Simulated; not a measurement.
## MgF2 (P4_2/mnm): Ti_Mg, q = 0

One charge state (0) of a substitutional impurity in MgF2 (P4_2/mnm), run in a cell of 72 host atoms with 1 Mg taken out and 1 Ti put in.

Program: an electronic-structure code. Level of theory: plane-wave PAW DFT, PBEsol; relaxation and single points of a defect supercell. Results are calculated unless marked as measured.

## (1) Starting point

The cell holds 72 atoms: 23 Mg, 48 F and 1 Ti. Cell: a = 9.279 Å, b = 9.279 Å, c = 9.191 Å, α = 90.0°, β = 90.0°, γ = 90.0°. It derives from MgF2 (space group P4_2/mnm). Nearest the centre at fractional (0.500, 0.500, 0.667): Ti68 at 0.00 Å, F15 at 1.99 Å, F71 at 1.99 Å, F28 at 2.00 Å, F54 at 2.00 Å, F34 at 2.00 Å, F48 at 2.00 Å, Mg62 at 3.06 Å.

Screening for the image-charge correction: ε∞ = (2.03, 2.03, 2.06), ε0 = (5.73, 5.73, 4.84), from a response run on this crystal (DFPT, PBEsol) at that run's own cell.

The cell's shortest repeat is 9.2 Å.

## (2) Relaxing the atoms, PBEsol

Each atom starts 0.05 Å or so off its site in a random direction: a symmetric start keeps its symmetry, and would miss off-centre moves and Jahn–Teller distortions. Forces are taken at one point at (¼, ¼, ¼).

A first try with fixed occupations did not converge (80 cycles in all, 65 s). This run has a Fermi–Dirac width of 0.01 eV.

File q0.relax_smeared/input.yaml:

```yaml
crystal:
  lattice:
    - [9.27873723, 0.0, 0.0]
    - [0.0, 9.27873723, 0.0]
    - [0.0, 0.0, 9.19092355]
  atoms:
    - { symbol: Mg, position: [0.25, 0.25, 0.16666667] }
    - { symbol: Mg, position: [0.0, 0.0, 0.0] }
    - { symbol: F, position: [0.34826869, 0.34826869, 0.0] }
    - { symbol: F, position: [0.40173131, 0.09826869, 0.16666667] }
    - { symbol: F, position: [0.15173131, 0.15173131, 0.0] }
    - { symbol: F, position: [0.09826869, 0.40173131, 0.16666667] }
    - { symbol: Mg, position: [0.25, 0.25, 0.5] }
    - { symbol: Mg, position: [0.0, 0.0, 0.33333333] }
    - { symbol: F, position: [0.34826869, 0.34826869, 0.33333333] }
    - { symbol: F, position: [0.40173131, 0.09826869, 0.5] }
    - { symbol: F, position: [0.15173131, 0.15173131, 0.33333333] }
    - { symbol: F, position: [0.09826869, 0.40173131, 0.5] }
    - { symbol: Mg, position: [0.25, 0.25, 0.83333333] }
    - { symbol: Mg, position: [0.0, 0.0, 0.66666667] }
    - { symbol: F, position: [0.34826869, 0.34826869, 0.66666667] }
    - { symbol: F, position: [0.40173131, 0.09826869, 0.83333333] }
    - { symbol: F, position: [0.15173131, 0.15173131, 0.66666667] }
    - { symbol: F, position: [0.09826869, 0.40173131, 0.83333333] }
    - { symbol: Mg, position: [0.25, 0.75, 0.16666667] }
    - { symbol: Mg, position: [0.0, 0.5, 0.0] }
    - { symbol: F, position: [0.34826869, 0.84826869, 0.0] }
    - { symbol: F, position: [0.40173131, 0.59826869, 0.16666667] }
    - { symbol: F, position: [0.15173131, 0.65173131, 0.0] }
    - { symbol: F, position: [0.09826869, 0.90173131, 0.16666667] }
    - { symbol: Mg, position: [0.25, 0.75, 0.5] }
    - { symbol: Mg, position: [0.0, 0.5, 0.33333333] }
    - { symbol: F, position: [0.34826869, 0.84826869, 0.33333333] }
    - { symbol: F, position: [0.40173131, 0.59826869, 0.5] }
    - { symbol: F, position: [0.15173131, 0.65173131, 0.33333333] }
    - { symbol: F, position: [0.09826869, 0.90173131, 0.5] }
    - { symbol: Mg, position: [0.25, 0.75, 0.83333333] }
    - { symbol: Mg, position: [0.0, 0.5, 0.66666667] }
    - { symbol: F, position: [0.34826869, 0.84826869, 0.66666667] }
    - { symbol: F, position: [0.40173131, 0.59826869, 0.83333333] }
    - { symbol: F, position: [0.15173131, 0.65173131, 0.66666667] }
    - { symbol: F, position: [0.09826869, 0.90173131, 0.83333333] }
    - { symbol: Mg, position: [0.75, 0.25, 0.16666667] }
    - { symbol: Mg, position: [0.5, 0.0, 0.0] }
    - { symbol: F, position: [0.84826869, 0.34826869, 0.0] }
    - { symbol: F, position: [0.90173131, 0.09826869, 0.16666667] }
    - { symbol: F, position: [0.65173131, 0.15173131, 0.0] }
    - { symbol: F, position: [0.59826869, 0.40173131, 0.16666667] }
    - { symbol: Mg, position: [0.75, 0.25, 0.5] }
    - { symbol: Mg, position: [0.5, 0.0, 0.33333333] }
    - { symbol: F, position: [0.84826869, 0.34826869, 0.33333333] }
    - { symbol: F, position: [0.90173131, 0.09826869, 0.5] }
    - { symbol: F, position: [0.65173131, 0.15173131, 0.33333333] }
    - { symbol: F, position: [0.59826869, 0.40173131, 0.5] }
    - { symbol: Mg, position: [0.75, 0.25, 0.83333333] }
    - { symbol: Mg, position: [0.5, 0.0, 0.66666667] }
    - { symbol: F, position: [0.84826869, 0.34826869, 0.66666667] }
    - { symbol: F, position: [0.90173131, 0.09826869, 0.83333333] }
    - { symbol: F, position: [0.65173131, 0.15173131, 0.66666667] }
    - { symbol: F, position: [0.59826869, 0.40173131, 0.83333333] }
    - { symbol: Mg, position: [0.75, 0.75, 0.16666667] }
    - { symbol: Mg, position: [0.5, 0.5, 0.0] }
    - { symbol: F, position: [0.84826869, 0.84826869, 0.0] }
    - { symbol: F, position: [0.90173131, 0.59826869, 0.16666667] }
    - { symbol: F, position: [0.65173131, 0.65173131, 0.0] }
    - { symbol: F, position: [0.59826869, 0.90173131, 0.16666667] }
    - { symbol: Mg, position: [0.75, 0.75, 0.5] }
    - { symbol: Mg, position: [0.5, 0.5, 0.33333333] }
    - { symbol: F, position: [0.84826869, 0.84826869, 0.33333333] }
    - { symbol: F, position: [0.90173131, 0.59826869, 0.5] }
    - { symbol: F, position: [0.65173131, 0.65173131, 0.33333333] }
    - { symbol: F, position: [0.59826869, 0.90173131, 0.5] }
    - { symbol: Mg, position: [0.75, 0.75, 0.83333333] }
    - { symbol: Ti, position: [0.5, 0.5, 0.66666667] }
    - { symbol: F, position: [0.84826869, 0.84826869, 0.66666667] }
    - { symbol: F, position: [0.90173131, 0.59826869, 0.83333333] }
    - { symbol: F, position: [0.65173131, 0.65173131, 0.66666667] }
    - { symbol: F, position: [0.59826869, 0.90173131, 0.83333333] }
  host:
    repeats: [2, 2, 3]
    atoms:
      - { symbol: Mg, position: [0.5, 0.5, 0.5] }
      - { symbol: Mg, position: [0.0, 0.0, 0.0] }
      - { symbol: F, position: [0.69653738, 0.69653738, 0.0] }
      - { symbol: F, position: [0.80346262, 0.19653738, 0.5] }
      - { symbol: F, position: [0.30346262, 0.30346262, 0.0] }
      - { symbol: F, position: [0.19653738, 0.80346262, 0.5] }
basis:
  ecutwfc: 420
  xc_grid: 2
hamiltonian:
  xc: pbesol
  pseudopotentials: { kind: paw, paw: { folder: soft_1 }, xc_functional: pbe }
kpoints:
  mp_grid: { grid: [1, 1, 1], shift: [0.25, 0.25, 0.25] }
scf:
  occupations: { method: fermi_dirac, width: 0.01 }
  max_iter: 80
output:
  forces: true
  charged_corrections:
    epsilon: [2.03, 2.03, 2.06]
    static_epsilon: [5.73, 5.73, 4.84]
    defect_position: [0.5, 0.5, 0.666667]
relax:
  f_tol: 0.02
  max_steps: 80
  random_displacement: { amplitude: 0.05, seed: 2443 }
checkpoint:
  write: "../q0.relax_smeared.run"
  compress: false
  write_wavefunctions: true
  write_every: 100000
```

Started as:

```console
> dft run input.yaml --threads 4 --pin off --max-ram 15073MiB --backend cpu --events-out ev --progress --plain --runs-dir out
```

Numbers of over 12 decimals in the logs are rounded to 6 here.

Log:

```text
[... repeated set-up lines and file paths are left out, and long positions are rounded to six places ...]
Engine: dft, aarch64-unknown-linux-gnu
Pseudopotentials: kind: paw
Pseudopotential: Mg, paw, valence charge 10, recommended cutoff 420 eV (normal), soft_1/Mg.paw
Pseudopotential: F, paw, valence charge 7, recommended cutoff 420 eV (normal), soft_1/F.paw
Pseudopotential: Ti, paw, valence charge 12, recommended cutoff 420 eV (normal), soft_1/Ti.paw
Functional definition: PBEsol
  exchange = pbesol_x
  correlation = pbesol_c
Crystal: 72 atoms, lattice volume = 791.292 Å³
Basis set: ecut = 420 eV, 15483 PW (Γ), exchange–correlation on 128×128×128 points (8 copies of the dense FFT grid, shifted against one another)
Bands: 361, of which v1, the nominal top of the filled ones, is band 289 counted from 1 (288 counted from 0)
Symmetry: 1 space group operations
k-points: 1
Non-local potential: Mg, projectors of the file, l = 0: 3, l = 1: 2, l = 2: 1
Non-local potential: F, projectors of the file, l = 0: 2, l = 1: 2, l = 2: 1
Non-local potential: Ti, projectors of the file, l = 0: 3, l = 1: 2, l = 2: 3, l = 3: 1
PAW form: soft (Blöchl's): semilocal exchange-correlation on the pseudo side does not see the compensation charge
PAW frozen core: Mg, regenerated for the run's functional, and the local potential with it (the file was generated under x = pbe(κ = 0.804, μ = 0.219515), c = pbe(β = 0.066725))
PAW frozen core: F, regenerated for the run's functional, and the local potential with it (the file was generated under x = pbe(κ = 0.804, μ = 0.219515), c = pbe(β = 0.066725))
PAW frozen core: Ti, regenerated for the run's functional, and the local potential with it (the file was generated under x = pbe(κ = 0.804, μ = 0.219515), c = pbe(β = 0.066725))
PAW one-centre angular grid: Mg, 110 points (default); XC on 64 Gauss nodes
PAW one-centre angular grid: F, 110 points (default); XC on 64 Gauss nodes
PAW one-centre angular grid: Ti, 590 points (default); XC on 64 Gauss nodes
Initial density: superposition of atomic densities (chi_scale 0.1, normalization cell, long waves kept (reshape's long-wave potential 0.15 eV rms))
Initial wavefunctions: pseudopotential atomic-orbital guess
Functional: x = pbesol(κ = 0.804, μ = 0.123457), c = pbesol(β = 0.046)
SCF iter   1: F=—  HF=-85020.306382 eV  |F-HF|=—  |Δ(HF+E_count)|=         —  Δρ=1.35e-1  dr2=1.26e2  ethr=3.10e-3  ⟨swp⟩=6.0  Hψ=1381  notcnv=0  defer=18
preconditioner: auto → Resta (q_TF=auto, 2.589 Å⁻¹)  ε∞=3.1  [insulator: Δε(μ)=0.304 eV  Ē_g=17.708 eV  σ=0.010 eV  W_gap=1.00  n_scr=250 (ndim 8)  ℏωp=25.9 eV  f_vac=0.003  D(μ)=0.00/eV (n_scr^D=0)  ε∞_Penn≈3.1]
SCF iter   2: F=—  HF=-84996.837560 eV  |F-HF|=—  |Δ(HF+E_count)|=    2.35e1  Δρ=6.56e-2  dr2=3.60e1  ethr=3.10e-3  ⟨swp⟩=3.0  Hψ=698  notcnv=0  defer=64
SCF iter   3: F=—  HF=-84991.628551 eV  |F-HF|=—  |Δ(HF+E_count)|=    5.21e0  Δρ=4.44e-2  dr2=1.05e1  ethr=3.10e-3  ⟨swp⟩=3.0  Hψ=694  notcnv=0  defer=64
SCF iter   4: F=—  HF=-84988.696278 eV  |F-HF|=—  |Δ(HF+E_count)|=    2.93e0  Δρ=2.58e-2  dr2=3.74e0  ethr=1.81e-3  ⟨swp⟩=3.0  Hψ=694  notcnv=0  defer=64
SCF iter   5: F=—  HF=-84988.660765 eV  |F-HF|=—  |Δ(HF+E_count)|=   3.55e-2  Δρ=3.23e-2  dr2=3.24e0  ethr=6.46e-4  ⟨swp⟩=3.0  Hψ=695  notcnv=0  defer=65
SCF iter   6: F=—  HF=-84988.043949 eV  |F-HF|=—  |Δ(HF+E_count)|=   6.17e-1  Δρ=2.69e-2  dr2=1.18e1  ethr=5.61e-4  ⟨swp⟩=2.0  Hψ=688  notcnv=0  defer=66  recentre
SCF iter   7: F=—  HF=-84987.845783 eV  |F-HF|=—  |Δ(HF+E_count)|=   1.98e-1  Δρ=2.27e-2  dr2=1.80e0  ethr=5.61e-4  ⟨swp⟩=3.0  Hψ=303  notcnv=0  defer=66
SCF iter   8: F=—  HF=-84987.742591 eV  |F-HF|=—  |Δ(HF+E_count)|=   1.03e-1  Δρ=1.23e-2  dr2=6.16e-1  ethr=3.12e-4  ⟨swp⟩=3.0  Hψ=621  notcnv=0  defer=64
SCF iter   9: F=—  HF=-84987.846116 eV  |F-HF|=—  |Δ(HF+E_count)|=   1.04e-1  Δρ=1.80e-2  dr2=1.05e0  ethr=1.07e-4  ⟨swp⟩=4.0  Hψ=574  notcnv=0  defer=64
SCF iter  10: F=—  HF=-84987.741079 eV  |F-HF|=—  |Δ(HF+E_count)|=   1.05e-1  Δρ=1.52e-2  dr2=6.24e-1  ethr=1.07e-4  ⟨swp⟩=3.0  Hψ=573  notcnv=0  defer=64
SCF iter  11: F=—  HF=-84987.703167 eV  |F-HF|=—  |Δ(HF+E_count)|=   3.79e-2  Δρ=5.13e-3  dr2=1.02e-1  ethr=1.07e-4  ⟨swp⟩=2.0  Hψ=418  notcnv=0  defer=64
SCF iter  12: F=—  HF=-84987.696371 eV  |F-HF|=—  |Δ(HF+E_count)|=   6.80e-3  Δρ=7.33e-3  dr2=1.63e-1  ethr=1.76e-5  ⟨swp⟩=3.0  Hψ=573  notcnv=0  defer=64
SCF iter  13: F=—  HF=-84987.735618 eV  |F-HF|=—  |Δ(HF+E_count)|=   3.92e-2  Δρ=1.32e-2  dr2=5.84e-1  ethr=1.76e-5  ⟨swp⟩=4.0  Hψ=577  notcnv=0  defer=64  recentre
SCF iter  14: F=—  HF=-84987.728942 eV  |F-HF|=—  |Δ(HF+E_count)|=   6.68e-3  Δρ=2.01e-2  dr2=1.18e0  ethr=1.76e-5  ⟨swp⟩=4.0  Hψ=577  notcnv=0  defer=64
SCF iter  15: F=—  HF=-84987.698481 eV  |F-HF|=—  |Δ(HF+E_count)|=   3.05e-2  Δρ=8.97e-3  dr2=2.25e-1  ethr=1.76e-5  ⟨swp⟩=2.0  Hψ=418  notcnv=0  defer=64
SCF iter  16: F=—  HF=-84987.693516 eV  |F-HF|=—  |Δ(HF+E_count)|=   4.97e-3  Δρ=4.92e-3  dr2=7.13e-2  ethr=1.76e-5  ⟨swp⟩=1.0  Hψ=297  notcnv=0  defer=64
SCF iter  17: F=—  HF=-84987.693953 eV  |F-HF|=—  |Δ(HF+E_count)|=   4.37e-4  Δρ=5.71e-3  dr2=9.54e-2  ethr=1.23e-5  ⟨swp⟩=3.0  Hψ=301  notcnv=0  defer=64
SCF iter  18: F=—  HF=-84987.692369 eV  |F-HF|=—  |Δ(HF+E_count)|=   1.58e-3  Δρ=3.86e-3  dr2=4.53e-2  ethr=1.23e-5  ⟨swp⟩=1.0  Hψ=297  notcnv=0  defer=64
SCF iter  19: F=—  HF=-84987.691327 eV  |F-HF|=—  |Δ(HF+E_count)|=   1.04e-3  Δρ=2.06e-3  dr2=1.23e-2  ethr=7.84e-6  ⟨swp⟩=3.0  Hψ=301  notcnv=0  defer=64
SCF iter  20: F=—  HF=-84987.691015 eV  |F-HF|=—  |Δ(HF+E_count)|=   3.13e-4  Δρ=8.60e-4  dr2=3.84e-3  ethr=2.12e-6  ⟨swp⟩=1.0  Hψ=297  notcnv=0  defer=64
SCF iter  21: F=—  HF=-84987.692796 eV  |F-HF|=—  |Δ(HF+E_count)|=   1.78e-3  Δρ=5.15e-4  dr2=7.73e-4  ethr=6.65e-7  ⟨swp⟩=1.0  Hψ=297  notcnv=0  defer=64
SCF iter  22: F=—  HF=-84987.692771 eV  |F-HF|=—  |Δ(HF+E_count)|=   2.51e-5  Δρ=9.87e-5  dr2=6.44e-5  ethr=1.34e-7  ⟨swp⟩=2.0  Hψ=300  notcnv=0  defer=64
SCF iter  23: F=—  HF=-84987.692770 eV  |F-HF|=—  |Δ(HF+E_count)|=   1.16e-6  Δρ=7.71e-5  dr2=1.72e-5  ethr=1.11e-8  ⟨swp⟩=2.0  Hψ=298  notcnv=0  defer=64
SCF iter  24: F=-84987.692766 eV  HF=-84987.692770 eV  |F-HF|=3.29e-6  |Δ(HF+E_count)|=   4.21e-7  Δρ=3.76e-5  dr2=4.94e-6  ethr=1.73e-9  ⟨swp⟩=3.0  Hψ=922  notcnv=0
SCF 1 converged in 24 iterations: F = -84987.692766 eV  dr2 = 4.94e-6
  greatest PAW one-centre occupation: 1.000 electrons in one spin orbital (limit 2), on the Mg atom at site 18 (counted from 0), in its partial waves of l = 0
relax step   1: F+E_penalty+E_count = -84987.69276639 eV  Δ(F+E_penalty+E_count) = +0.000e0 eV  max|allowed force component| = 1.745e0 eV/Å  Δτ_max = 0.0000 Å  (24 SCF iters, dr2 threshold 1.00e-5 eV, accepted)
[... the SCF cycles and remarks between the steps are left out from here to the last step ...]
relax step   2: F+E_penalty+E_count = -84988.32235453 eV  Δ(F+E_penalty+E_count) = -6.296e-1 eV  max|allowed force component| = 9.109e-1 eV/Å  Δτ_max = 0.0472 Å  (21 SCF iters, dr2 threshold 1.00e-4 eV, accepted)
relax step   3: F+E_penalty+E_count = -84988.81027618 eV  Δ(F+E_penalty+E_count) = -4.879e-1 eV  max|allowed force component| = 1.079e-1 eV/Å  Δτ_max = 0.0898 Å  (22 SCF iters, dr2 threshold 5.19e-5 eV, accepted)
relax step   4: F+E_penalty+E_count = -84988.81226701 eV  Δ(F+E_penalty+E_count) = -1.991e-3 eV  max|allowed force component| = 1.585e-2 eV/Å  Δτ_max = 0.0088 Å  (29 SCF iters, dr2 threshold 7.28e-7 eV, accepted)
iter 1 solved again at ethr=9.33e-11 eV; its pass at ethr=3.10e-3 eV (dr2=5.39e-7 eV) is discarded
SCF iter   1: F=—  HF=-84988.812337 eV  |F-HF|=—  |Δ(HF+E_count)|=         —  Δρ=1.02e-5  dr2=5.34e-7  ethr=9.33e-11  ⟨swp⟩=1.0  Hψ=1005  notcnv=0  defer=64
SCF iter   2: F=—  HF=-84988.812270 eV  |F-HF|=—  |Δ(HF+E_count)|=   6.67e-5  Δρ=1.79e-4  dr2=1.17e-4  ethr=9.24e-11  ⟨swp⟩=2.0  Hψ=588  notcnv=0  defer=64
SCF iter   3: F=—  HF=-84988.812267 eV  |F-HF|=—  |Δ(HF+E_count)|=   2.39e-6  Δρ=3.39e-5  dr2=3.90e-6  ethr=9.24e-11  ⟨swp⟩=2.0  Hψ=565  notcnv=0  defer=64
SCF iter   4: F=—  HF=-84988.812267 eV  |F-HF|=—  |Δ(HF+E_count)|=   3.10e-8  Δρ=3.19e-5  dr2=3.81e-6  ethr=9.24e-11  ⟨swp⟩=2.0  Hψ=565  notcnv=0  defer=64
SCF iter   5: F=—  HF=-84988.812267 eV  |F-HF|=—  |Δ(HF+E_count)|=   7.60e-9  Δρ=2.97e-5  dr2=3.22e-6  ethr=9.24e-11  ⟨swp⟩=1.0  Hψ=297  notcnv=0  defer=64
SCF iter   6: F=—  HF=-84988.812267 eV  |F-HF|=—  |Δ(HF+E_count)|=   7.02e-8  Δρ=1.19e-5  dr2=8.56e-7  ethr=9.24e-11  ⟨swp⟩=1.0  Hψ=297  notcnv=0  defer=64
SCF iter   7: F=—  HF=-84988.812267 eV  |F-HF|=—  |Δ(HF+E_count)|=   9.02e-9  Δρ=1.52e-5  dr2=9.70e-7  ethr=9.24e-11  ⟨swp⟩=1.0  Hψ=297  notcnv=0  defer=64
SCF iter   8: F=—  HF=-84988.812267 eV  |F-HF|=—  |Δ(HF+E_count)|=   1.65e-8  Δρ=6.13e-6  dr2=4.23e-7  ethr=9.24e-11  ⟨swp⟩=1.0  Hψ=297  notcnv=0  defer=64
SCF iter   9: F=—  HF=-84988.812267 eV  |F-HF|=—  |Δ(HF+E_count)|=   3.07e-9  Δρ=5.86e-6  dr2=3.96e-7  ethr=7.32e-11  ⟨swp⟩=1.0  Hψ=297  notcnv=0  defer=64
SCF iter  10: F=—  HF=-84988.812267 eV  |F-HF|=—  |Δ(HF+E_count)|=   1.65e-8  Δρ=5.52e-6  dr2=3.33e-7  ethr=6.85e-11  ⟨swp⟩=1.0  Hψ=297  notcnv=0  defer=64
SCF iter  11: F=—  HF=-84988.812267 eV  |F-HF|=—  |Δ(HF+E_count)|=   7.16e-9  Δρ=5.28e-6  dr2=3.04e-7  ethr=5.76e-11  ⟨swp⟩=1.0  Hψ=297  notcnv=0  defer=64
SCF iter  12: F=—  HF=-84988.812267 eV  |F-HF|=—  |Δ(HF+E_count)|=   9.98e-9  Δρ=4.93e-6  dr2=2.59e-7  ethr=5.26e-11  ⟨swp⟩=1.0  Hψ=297  notcnv=0  defer=64
SCF iter  13: F=—  HF=-84988.812267 eV  |F-HF|=—  |Δ(HF+E_count)|=   7.93e-9  Δρ=5.05e-6  dr2=2.12e-7  ethr=4.48e-11  ⟨swp⟩=2.0  Hψ=299  notcnv=0  defer=64
SCF iter  14: F=—  HF=-84988.812267 eV  |F-HF|=—  |Δ(HF+E_count)|=   1.32e-8  Δρ=2.93e-6  dr2=1.16e-7  ethr=3.66e-11  ⟨swp⟩=2.0  Hψ=298  notcnv=0  defer=64
SCF iter  15: F=—  HF=-84988.812267 eV  |F-HF|=—  |Δ(HF+E_count)|=   8.51e-9  Δρ=6.01e-6  dr2=2.29e-7  ethr=2.01e-11  ⟨swp⟩=1.0  Hψ=297  notcnv=0  defer=64
SCF iter  16: F=—  HF=-84988.812267 eV  |F-HF|=—  |Δ(HF+E_count)|=  5.38e-10  Δρ=5.44e-6  dr2=1.56e-7  ethr=2.01e-11  ⟨swp⟩=1.0  Hψ=297  notcnv=0  defer=64
SCF iter  17: F=—  HF=-84988.812267 eV  |F-HF|=—  |Δ(HF+E_count)|=  9.90e-10  Δρ=4.91e-6  dr2=1.35e-7  ethr=2.01e-11  ⟨swp⟩=1.0  Hψ=297  notcnv=0  defer=64
SCF iter  18: F=-84988.812267 eV  HF=-84988.812267 eV  |F-HF|=6.92e-8  |Δ(HF+E_count)|=   4.00e-9  Δρ=3.10e-6  dr2=9.05e-8  ethr=1.73e-11  ⟨swp⟩=2.0  Hψ=665  notcnv=0
SCF 5 converged in 18 iterations: F = -84988.812267 eV  dr2 = 9.05e-8
relax step   5: F+E_penalty+E_count = -84988.81226726 eV  Δ(F+E_penalty+E_count) = -2.469e-7 eV  max|allowed force component| = 1.558e-2 eV/Å  Δτ_max = 0.0000 Å  (18 SCF iters, accepted)
NSCF: frozen V_eff on 1 k-points
the band table was solved once a step of the walk had ended and its energy, with any forces and stress, was formed, with the checks that follow a solve (1362 applications of the Hamiltonian). They found nothing against the state; [...]
SCF converged after 18 iterations
Free energy (F): -84988.812267 eV
Harris-Foulkes:  -84988.812267 eV  (|F-HF|=6.92e-8)
Internal energy: -84988.780133 eV  (E = F + TS)
E sigma→0 (E₀):  -84988.796200 eV
Entropy (-TS):   -0.032135 eV (-0.446 meV/atom)
Fermi energy:    9.484387 eV
--- Per-component energies (eV) ---
  E_band       = -9710.656343
  E_kinetic    = 11459.555485
  E_local      = -65644.923439  (includes V_loc(G=0)·N_el)
  E_nonlocal   = 8759.384239
  E_hartree    = 23015.081501
  E_xc         = -4394.793278
  E_vxc        = -5672.610122  (∫ρ·V_xc dr)
  E_paw        = -17202.569291  (= ΣΔE_a)
  E_vpaw       = -4642.261740  (= ΣTr[D̂ρ^β])
  E_aug_tail   = 0.030130  (compensation charges beyond the density's cutoff)
  E_ewald      = -40984.075944
  E_core_change = 3.530466  (= ΣΔE_core)
  E_smearing   = -0.032135  (= −TS)
  E_closure    = 0.000000  (closes the sum)
  Σ components = -84988.812267   (vs F -84988.812267, Δ=0.00e0)
--- Forces (eV/Å), atoms counted from 1 ---
  atom   1  Mg    -0.00411858    -0.00396044    -0.00087913
  atom   2  Mg     0.00278174    -0.00210472    -0.00379526
  [... 12 atoms left out ...]
  atom  15  F      0.01336091     0.01187405    -0.00045231
  [... 12 atoms left out ...]
  atom  28  F      0.00324670    -0.00312066    -0.00154604
  [... 5 atoms left out ...]
  atom  34  F      0.00315075    -0.00272256     0.00197555
  atom  35  F      0.00163727    -0.00101680    -0.00024531
  [... 12 atoms left out ...]
  atom  48  F     -0.00075456     0.00136139    -0.00341871
  [... 5 atoms left out ...]
  atom  54  F     -0.00368536     0.00257634     0.00262573
  [... 1 atom left out ...]
  atom  56  Mg    -0.00131124     0.00066506    -0.01512674
  [... 5 atoms left out ...]
  atom  62  Mg    -0.00178805     0.00341510     0.01558121
  [... 5 atoms left out ...]
  atom  68  Ti     0.00014102     0.00047715    -0.00047320
  [... 2 atoms left out ...]
  atom  71  F     -0.01226421    -0.01209468    -0.00008191
  [... 1 atom left out ...]
  max |Σ_I F_I| component: 2.93e-5 eV/Å
--- Band table (eV) ---
  k-point 0: bands = ["-68.1540", "-68.1538", "-68.1522", "-68.1521", [... 353 left out ...] "17.8354", "17.8366", "17.8826", "17.9028"]
--- Relaxed structure (5 steps of the walk, 5 accepted, 0 SCFs on fresh bases) ---
  F+E_penalty+E_count = -84988.81226726 eV   max|allowed force component| = 1.558e-2 eV/Å
  atoms:
    - { symbol: Mg, position: [0.249830, 0.250090, 0.166917] }
    - { symbol: Mg, position: [-0.000164, 0.000107, 0.000560] }
    [... 12 atoms left out ...]
    - { symbol: F, position: [0.344931, 0.345222, 0.667015] }
    [... 12 atoms left out ...]
    - { symbol: F, position: [0.400431, 0.599928, 0.489026] }
    [... 5 atoms left out ...]
    - { symbol: F, position: [0.400103, 0.599634, 0.844685] }
    - { symbol: F, position: [0.151826, 0.651792, 0.666871] }
    [... 12 atoms left out ...]
    - { symbol: F, position: [0.599729, 0.400556, 0.489128] }
    [... 5 atoms left out ...]
    - { symbol: F, position: [0.599464, 0.400272, 0.844653] }
    [... 1 atom left out ...]
    - { symbol: Mg, position: [0.499902, 0.500048, 0.004518] }
    [... 5 atoms left out ...]
    - { symbol: Mg, position: [0.499997, 0.500049, 0.329208] }
    [... 5 atoms left out ...]
    - { symbol: Ti, position: [0.499874, 0.500092, 0.666878] }
    [... 2 atoms left out ...]
    - { symbol: F, position: [0.654777, 0.655006, 0.666727] }
    [... 1 atom left out ...]
```

It took 2.4 min on 4 threads of Arm Neoverse V2, shared host; peak memory 1.8 GiB.

(Continued in part 2 of 2.)

[Logs are printed without paths, hosts, clocks, repeated set-up lines and the standing remarks that a program may print on its own settings, such as how far it seeks lower states.]

[Hosts, paths, dates, database ids (printed as entryN), source tags and the programs' standing remarks are cut or masked in the printed files.]

[A defect's name tells the site on which it was built; relaxed atoms can leave that site.]

[For some hosts the program warned that the k-mesh of the response run may be too coarse for force constants and the static dielectric constant; such warnings are not shown here.]
